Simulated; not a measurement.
## V_Si-H in SiO2 (P3_121), charge −1

Aim: the structure, spin and electronic states of V_Si-H in SiO2 (P3_121) with charge −1. The model is a cell of 72 host atoms with 1 Si taken out and 1 H put in.

Program: an electronic-structure code. Level of theory: plane-wave PAW DFT, r2SCAN and PBEsol; relaxation and single points of a defect supercell at fixed charge in a uniform background. Results are calculated unless marked as measured.

Report form: the programs' logs are mostly left out.

### Step 1. The starting structure

The cell holds 72 atoms: 23 Si, 48 O and 1 H. Cell: a = 9.842 Å, b = 9.842 Å, c = 10.833 Å, α = 90.0°, β = 90.0°, γ = 120.0°. It derives from SiO2 (space group P3_121). Nearest the centre at fractional (0.266, 0.266, 0.500): H72 at 0.61 Å, O9 at 1.61 Å, O13 at 1.61 Å, O15 at 1.62 Å, O4 at 1.62 Å, Si29 at 3.06 Å, Si37 at 3.06 Å, Si11 at 3.06 Å. The cell carries charge −1.

As a file:

Known beforehand: the electronic dielectric constant, (2.49, 2.49, 2.52), and the static one, (4.64, 4.64, 4.86), computed on the host (DFPT, PBEsol, on the r2SCAN cell), and a cell off the functional's own equilibrium shifts the ionic part.

The cell's shortest repeat is 9.8 Å.

Spin is on, and the cell's moment is fixed at 2 μB.

### Step 2. Geometry, r2SCAN

Each atom starts 0.05 Å or so off its site in a random direction. Forces are taken at one point at (¼, ¼, ¼). The cell holds 1 electron more than the neutral one, with a uniform background that keeps it neutral on the whole. The moment is locked at 2 μB to get this spin state; other moments, where tried, are runs of their own.

Contents of qm1_M2.relax/input.yaml:

```yaml
crystal:
  lattice:
    - [4.92110207, 0.0, 0.0]
    - [-2.46055103, 4.2617994, 0.0]
    - [0.0, 0.0, 5.41653476]
  atoms:
    - { symbol: Si, position: [0.53102872, 0.53102872, 0.0] }
    - { symbol: Si, position: [0.0, 0.46897128, 0.66666667] }
    - { symbol: Si, position: [0.46897128, 0.0, 0.33333333] }
    - { symbol: O, position: [0.26903805, 0.413213, 0.78458424] }
    - { symbol: O, position: [0.586787, 0.85582505, 0.11791757] }
    - { symbol: O, position: [0.14417495, 0.73096195, 0.4512509] }
    - { symbol: O, position: [0.413213, 0.26903805, 0.21541576] }
    - { symbol: O, position: [0.73096195, 0.14417495, 0.5487491] }
    - { symbol: O, position: [0.85582505, 0.586787, 0.88208243] }
  supercell: [2, 2, 2]
  defects:
    - { vacancy: 9 }
    - { interstitial: { symbol: H, position: [0.327192, 0.276084, 0.477557] } }
total_charge: -1
basis:
  ecutwfc: 500
  xc_grid: 2
hamiltonian:
  xc: r2scan
  pseudopotentials: { kind: paw, paw: { folder: soft_1 } }
kpoints:
  mp_grid: { grid: [1, 1, 1], shift: [0.25, 0.25, 0.25] }
magnetization:
  spin_polarized: true
  initial_magnetization: 2
  spin_locking: { lock_magnetization: hard }
scf:
  occupations: { method: fixed }
  max_iter: 100
output:
  forces: true
  charged_corrections:
    epsilon: [2.49, 2.49, 2.52]
    static_epsilon: [4.64, 4.64, 4.86]
    defect_position: [0.265514, 0.265514, 0.5]
relax:
  f_tol: 0.02
  max_steps: 80
  random_displacement: { amplitude: 0.05, seed: 6449 }
checkpoint:
  write: "../qm1_M2.relax.run"
  compress: false
  write_wavefunctions: true
  write_every: 100000
```

Started as:

```
$ dft run input.yaml --threads 4 --pin off --max-ram 15073MiB --backend cpu --events-out ev --progress --plain --runs-dir out
```

Elapsed: 8.6 min, on 4 threads of Arm Neoverse V2, shared host; peak memory 3.6 GiB.

The steps of the relaxation:

```csv
step,energy less that of the first step (eV),largest force component (eV/Å)
1,0.0000,4.8529
2,-2.0088,2.3059
3,-3.3386,0.8763
4,-3.5777,0.3499
5,-3.6196,0.2661
6,-3.6336,0.1102
7,-3.6415,0.0716
8,-3.6502,0.0826
9,-3.6554,0.1037
10,-3.6608,0.1279
11,-3.6638,0.0651
12,-3.6652,0.1122
13,-3.6648,0.2800
14,-3.6663,0.0119
```

Relaxation step 13 was tried and not accepted.

The atoms that moved most (Å, from the sites as typed, ahead of the random displacement, the mean shift of all atoms taken out):

```
atom      dx      dy      dz  length
 H72   0.210   0.494  -0.126   0.551
 O13  -0.149   0.126  -0.390   0.437
  O9   0.256   0.160   0.124   0.327
 O15  -0.083   0.086   0.300   0.323
  O4   0.095  -0.023   0.245   0.264
Si29   0.026  -0.043  -0.219   0.225
 Si2   0.141   0.020   0.164   0.217
 O34   0.075  -0.068  -0.192   0.217
```

The largest force component ends at 0.0119 eV/Å, within the tolerance of 0.02 eV/Å. The energy fell by 3.67 eV, counted from the randomly displaced start.

Neighbours of the ideal centre at the end:

| atom | distance (Å) |
| --- | --- |
| H72 | 1.027 |
| O4 | 1.399 |
| O13 | 1.679 |
| O15 | 1.790 |
| O9 | 1.830 |
| Si2 | 2.859 |
| Si29 | 2.904 |
| Si37 | 3.035 |
| Si11 | 3.077 |

Neighbours of the added atoms: H72: O9 0.98, O13 1.82, O4 2.08 Å.

### Step 3. Single point on the relaxed structure

Defect states can disperse in a cell of this size, so the energy is taken again at a 2×2×2 shifted mesh, on the relaxed structure. This run also reports how far each state near the gap is spread, and the spin density at the nuclei.

The sampling is now a 2×2×2 shifted mesh.

Contents of qm1_M2.point/input.yaml:

```yaml
crystal:
  checkpoint: "../qm1_M2.relax.run"
  host: checkpoint
total_charge: -1
basis:
  ecutwfc: 500
  xc_grid: 2
hamiltonian:
  xc: r2scan
  pseudopotentials: { kind: paw, paw: { folder: soft_1 } }
kpoints:
  mp_grid: { grid: [2, 2, 2], shift: [0.5, 0.5, 0.5] }
magnetization:
  spin_polarized: true
  initial_magnetization: 2
  spin_locking: { lock_magnetization: hard }
scf:
  occupations: { method: fermi_dirac, width: 0.01 }
  max_iter: 100
output:
  forces: true
  eigenvalues: true
  charged_corrections:
    epsilon: [2.49, 2.49, 2.52]
    static_epsilon: [4.64, 4.64, 4.86]
    defect_position: [0.265514, 0.265514, 0.5]
  eigenstates: { localisation: true }
  populations: true
  efg: {}
  band_densities: [{ bands: [v1, v1] }, { bands: [c1, c1] }]
  write_density: true
  write_potential: true
  volumetric_format: npy
  elf: true
checkpoint:
  read: "../qm1_M2.relax.run"
  write: "../qm1_M2.point.run"
  compress: false
  write_wavefunctions: false
  write_every: 100000
```

The job ended after 4.1 min (4 threads; peak memory 6.2 GiB).

Under r2SCAN at a 2×2×2 shifted mesh the largest force component on this structure is 0.01 eV/Å.

From eigenstates.tsv, first k-point; energies on the run's zero. The participation number counts the atoms that a state is spread over, of 72; bands count from 0.

```csv
spin,band,energy (eV),occupation,participation,largest share on,share
down,184,1.717,1.00,25.4,O33,0.11
down,185,1.955,1.00,6.4,O9,0.32
down,186,2.322,1.00,3.4,O15,0.49
down,187,2.689,1.00,2.4,O4,0.63
down,188,2.752,1.00,3.2,O13,0.49
down,189,2.999,1.00,2.3,O13,0.65
down,190,4.092,0.00,1.8,O15,0.74
down,191,4.562,0.00,2.7,O4,0.48
down,192,9.216,0.00,63.3,O35,0.02
down,193,9.890,0.00,51.8,O48,0.04
down,194,9.955,0.00,49.1,O5,0.05
up,186,1.716,1.00,28.2,O15,0.11
up,187,1.792,1.00,16.2,O15,0.18
up,188,2.142,1.00,3.9,O9,0.48
up,189,2.266,1.00,2.4,O4,0.64
up,190,2.389,1.00,2.9,O13,0.52
up,191,2.662,1.00,1.9,O13,0.72
up,192,9.193,0.00,63.8,O35,0.02
up,193,9.880,0.00,51.7,O48,0.04
up,194,9.935,0.00,49.3,O5,0.05
up,195,10.138,0.00,58.9,O66,0.03
up,196,10.642,0.00,60.1,O31,0.03
```

Under r2SCAN at the first k-point of a 2×2×2 shifted mesh, the highest filled state is spin down, spread over 2 of 72 atoms, and the lowest empty one, 1.09 eV above it, is spin down, spread over 2 of 72 atoms.

Löwdin populations of the atoms near the centre, and their excess over far atoms of the same element, which can also hold differences between inequivalent host sites (the log counts sites from 0):

| atom | distance from the centre (Å) | electrons | excess |
| --- | --- | --- | --- |
| H72 | 1.03 | 0.575 | - |
| O4 | 1.40 | 6.582 | -0.214 |
| O13 | 1.68 | 6.681 | -0.116 |
| O15 | 1.79 | 6.453 | -0.343 |
| O9 | 1.83 | 6.750 | -0.047 |
| Si2 | 2.86 | 2.240 | 0.034 |
| Si29 | 2.90 | 2.250 | 0.045 |
| Si37 | 3.04 | 2.219 | 0.014 |

The largest moments in the atoms' spheres: O15 0.61, O4 0.49, O13 0.33, O16 0.04, O43 0.01, O34 0.01 μB.

Isotropic hyperfine couplings from the contact spin densities (Fermi contact term with core polarisation, no dipolar part), the largest:

```
atom  isotope  distance from the centre (Å)  contact spin density (e/Å³)  A (MHz)
  O4      17O                          1.40                         1.18    -52.8
 O13      17O                          1.68                         1.04    -46.9
 O15      17O                          1.79                        0.738    -33.1
Si11     29Si                          3.08                       -0.353     23.2
 Si2     29Si                          2.86                       -0.205     13.5
Si29     29Si                          2.90                       -0.100      6.6
 O43      17O                          4.06                        0.131     -5.9
 O44      17O                          3.52                      -0.0555      2.5
 O16      17O                          3.96                       0.0432     -1.9
 O32      17O                          4.27                      -0.0391      1.8
```

Spin density in the ab plane at fractional z = 0.500, through the centre, with atoms of O and Si and H within 0.45 Å of it.

Values in e/Å³, 13 rows by 16 columns, each cell a mean:
```
0.00 0.00 0.00 0.00 0.00 0.00 0.00 0.00 0.00 0.00 0.00 0.00 0.00 0.00 0.00 0.00
0.00 0.00 0.00 0.00 0.00 0.00 0.00 0.00 0.00 0.00 0.00 0.00 0.00 0.00 0.00 0.00
0.00 0.00 0.00 0.00 0.00 0.00 0.00 0.00 0.00 0.00 0.00 0.00 0.00 0.00 0.00 0.00
0.00 0.00 0.00 0.00 0.00 0.00 0.00 0.00 0.00 0.00 0.00 0.00 0.00 0.00 0.00 0.00
0.00 0.00 0.00 0.00 0.00 0.00 0.00 0.00 0.00 0.00 0.00 0.00 0.00 0.00 0.00 0.00
0.00 0.00 0.00 0.00 0.00 0.02 0.02 0.00 0.00 0.00 0.00 0.00 0.00 0.00 0.00 0.00
0.00 0.00 0.00 0.00 0.05 0.13 0.02 0.00 0.00 0.00 0.00 0.00 0.00 0.00 0.00 0.00
0.00 0.00 0.01 0.17 0.44 0.02 0.00 0.00 0.00 0.00 0.00 0.00 0.00 0.00 0.00 0.00
0.00 0.00 0.00 0.04 0.03 0.00 0.00 0.00 0.00 0.00 0.00 0.00 0.00 0.00 0.00 0.00
0.00 0.00 0.02 0.00 0.00 0.00 0.00 0.00 0.00 0.00 0.00 0.00 0.00 0.00 0.00 0.00
0.00 0.01 0.01 0.00 0.00 0.00 0.00 0.00 0.00 0.00 0.00 0.00 0.00 0.00 0.00 0.00
0.00 0.00 0.00 0.00 0.00 0.00 0.00 0.00 0.00 0.00 0.00 0.00 0.00 0.00 0.00 0.00
0.00 0.00 0.00 0.00 0.00 0.00 0.00 0.00 0.00 0.00 0.00 0.00 0.00 0.00 0.00 0.00
```
Columns run along a (9.8 Å), rows up along b (9.8 Å). Atoms in or near the plane, at fractional coordinates: O at (0.28, 0.44), Si at (0.26, 0.77), Si at (0.76, 0.26), Si at (0.76, 0.76), H at (0.38, 0.33).

Valence density in the ab plane at fractional z = 0.500, through the centre, with atoms of O and Si and H within 0.45 Å of it. It is the smooth field of the valence electrons, not physical close to the nuclei.

Ten steps, logarithmic in the rise over the least value, from '_' (0.0 e/Å³) to '@' (5.2 e/Å³), each cell a mean:
```
__________..--**##**==::..____________..::==++++==::..__
..______..--++####**==::........______::==**##**==::....
--..____..==**##**++------==--::____..--++****++--------
==::....::==++++++====++**++==::..__..--==++++====++**++
==::....::--==----==**####**--......::--==----==**####**
::....::------::--++******==::....::--==--::--++**##**++
....::--====----========--::....::--====----====++++==::
__..::--======------::::..____..::--======--------::....
__..::::------::::....________..::::--------::....______
____....::::::..........________....::::::....__________
______........::--==--::..________..................____
__________..--++####++--..______________..::--==--::..__
________..--**%%@@@@**--..____..______..--==****==::..__
....____::==##@@@@%%++::::::::::::....::==**##**==::....
--::....::==##%%##++----==++++==::....--++****++------==
==::....::--====----==++######++::..::--++++++====++****
==::....::::::::::--++**%%%%**==::..::--====--==**####**
::....::----::....::==**##**==::..::------::--++**####++
....::--==--::....::--====--::....::--------====++++==::
..::--====--..____....::....__..::----======------::::..
..::::--::....________________....::--==----::....______
__........______________________..::::--::....__________
______________....::::..__________..................____
____________..--======::..______________..::------::..__
```
Columns run along a (9.8 Å), rows up along b (9.8 Å). Atoms in or near the plane, at fractional coordinates: O at (0.28, 0.44), Si at (0.26, 0.77), Si at (0.76, 0.26), Si at (0.76, 0.76), H at (0.38, 0.33).

Electrostatic potential energy in the ab plane at fractional z = 0.500, through the centre, with atoms of O and Si and H within 0.45 Å of it. With pseudopotentials it is smooth inside the atoms' cores, unlike the true potential.

Ten even steps from '0' (-29 eV) to '9' (11 eV), each cell a mean:
```
9999999756999999999999889999
9999998436899999999997578999
9999997446789999999986567899
9999985211577899999863115778
9999851110445799998611104447
9998611511667999987215215468
9998500016889999986000157899
9998632468999999986323689999
9998877889999999988777899999
9999989999999999999889999999
9999999999999999999999999999
9999999854899999999999999999
9999997201799999999998779999
9999994003999999999986468999
9999995258888889999985567899
9999999998555359999863125767
9999999998663279998611104436
9999999999876799987215215468
9999999999999999986001157899
9999999999999999986313689999
9999999999999999987777899999
9999999999999999998889999999
9999999999999999999999999999
9999999999999999999999999999
```
Columns run along a (9.8 Å; values clipped at the 3rd and 97th percentile), rows up along b (9.8 Å). Atoms in or near the plane, at fractional coordinates: O at (0.28, 0.44), Si at (0.26, 0.77), Si at (0.76, 0.26), Si at (0.76, 0.76), H at (0.38, 0.33).

### Step 4. Single point on the relaxed structure, PBEsol

PBEsol on the same structure is run to see how far the result rests on the functional, though not on the errors that semilocal functionals share; the sampling changes too, to one point at (¼, ¼, ¼), so differences hold both changes.

The sampling is now one point at (¼, ¼, ¼).

Contents of qm1_M2.pbesol/input.yaml:

```yaml
crystal:
  checkpoint: "../qm1_M2.relax.run"
  host: checkpoint
total_charge: -1
basis:
  ecutwfc: 420
  xc_grid: 2
hamiltonian:
  xc: pbesol
  pseudopotentials: { kind: paw, paw: { folder: soft_1 }, xc_functional: pbe }
kpoints:
  mp_grid: { grid: [1, 1, 1], shift: [0.25, 0.25, 0.25] }
magnetization:
  spin_polarized: true
  initial_magnetization: 2
  spin_locking: { lock_magnetization: hard }
scf:
  occupations: { method: fermi_dirac, width: 0.01 }
  max_iter: 100
output:
  forces: true
  eigenvalues: true
  charged_corrections:
    epsilon: [2.49, 2.49, 2.52]
    static_epsilon: [4.64, 4.64, 4.86]
    defect_position: [0.265514, 0.265514, 0.5]
checkpoint:
  write: "../qm1_M2.pbesol.run"
  compress: false
  write_wavefunctions: false
  write_every: 100000
```

Elapsed: 47 s, on 4 threads; peak memory 2.5 GiB.

Under PBEsol at one point at (¼, ¼, ¼) the largest force component on this structure is 0.70 eV/Å, so it isn't at rest in these settings. Filled and empty levels lie 0.45 eV apart, against 1.09 eV under r2SCAN at the same k-points.

The largest moments in the atoms' spheres: O15 0.52, O4 0.49, O13 0.34, O16 0.05, O43 0.01, O34 0.01 μB.

### Step 5. Summary of results

| Property | Result |
| --- | --- |
| charge | −1 |
| total moment | 2.00 μB, locked in the input |
| energy over the lowest state of this charge, uncorrected | 0.07 eV |
| energy gained in the first finished relaxation of this state as set up | 3.67 eV, from the start as set up |
| largest displacement from the places given at the start (r2SCAN) | 0.55 Å |
| atoms nearest to the centre (r2SCAN) | H 1.03, O 1.40, O 1.68, O 1.79, O 1.83, Si 2.86, Si 2.90 Å |
| highest filled state at the first k-point | spin down, spread over 2 of 72 atoms |
| lowest empty state at the first k-point | 1.09 eV above it, spin down, spread over 2 of 72 atoms |
| largest moment in an atom's sphere | 0.61 μB on O15 |
| largest contact hyperfine coupling | -53 MHz (17O, O4) |
| largest moment in an atom's sphere | 0.52 μB on O15; 1 other comes within a tenth of that |

What this shows: At charge −1 the cell relaxes by 3.67 eV from its start (a figure that depends in part on that start) in its first finished relaxation; after the last one (r2SCAN) atoms stand up to 0.55 Å from the places given at the start; at the first k-point the highest filled state is spread over 2 of 72 atoms and the lowest empty one lies 1.09 eV above it. Another run of this charge, with another spin or start, lies 0.07 eV lower under r2SCAN at a 2×2×2 shifted mesh, a margin that sampling or further relaxation can turn. The energy fell by 3.666 eV from the randomly displaced start; against the sites as typed, H72 ends farthest off, by 0.55 Å, once the mean shift is taken out. What this leaves open: r2SCAN makes the gap too small and tends to spread out bound carriers.

[Logs are printed without paths, hosts, clocks, repeated set-up lines and the standing remarks that a program may print on its own settings, such as how far it seeks lower states.]

[Hosts, paths, dates, database ids (printed as entryN), source tags and the programs' standing remarks are cut or masked in the printed files.]

[A defect's name tells the site on which it was built; relaxed atoms can leave that site.]

[For some hosts the program warned that the k-mesh of the response run may be too coarse for force constants and the static dielectric constant; such warnings are not shown here.]
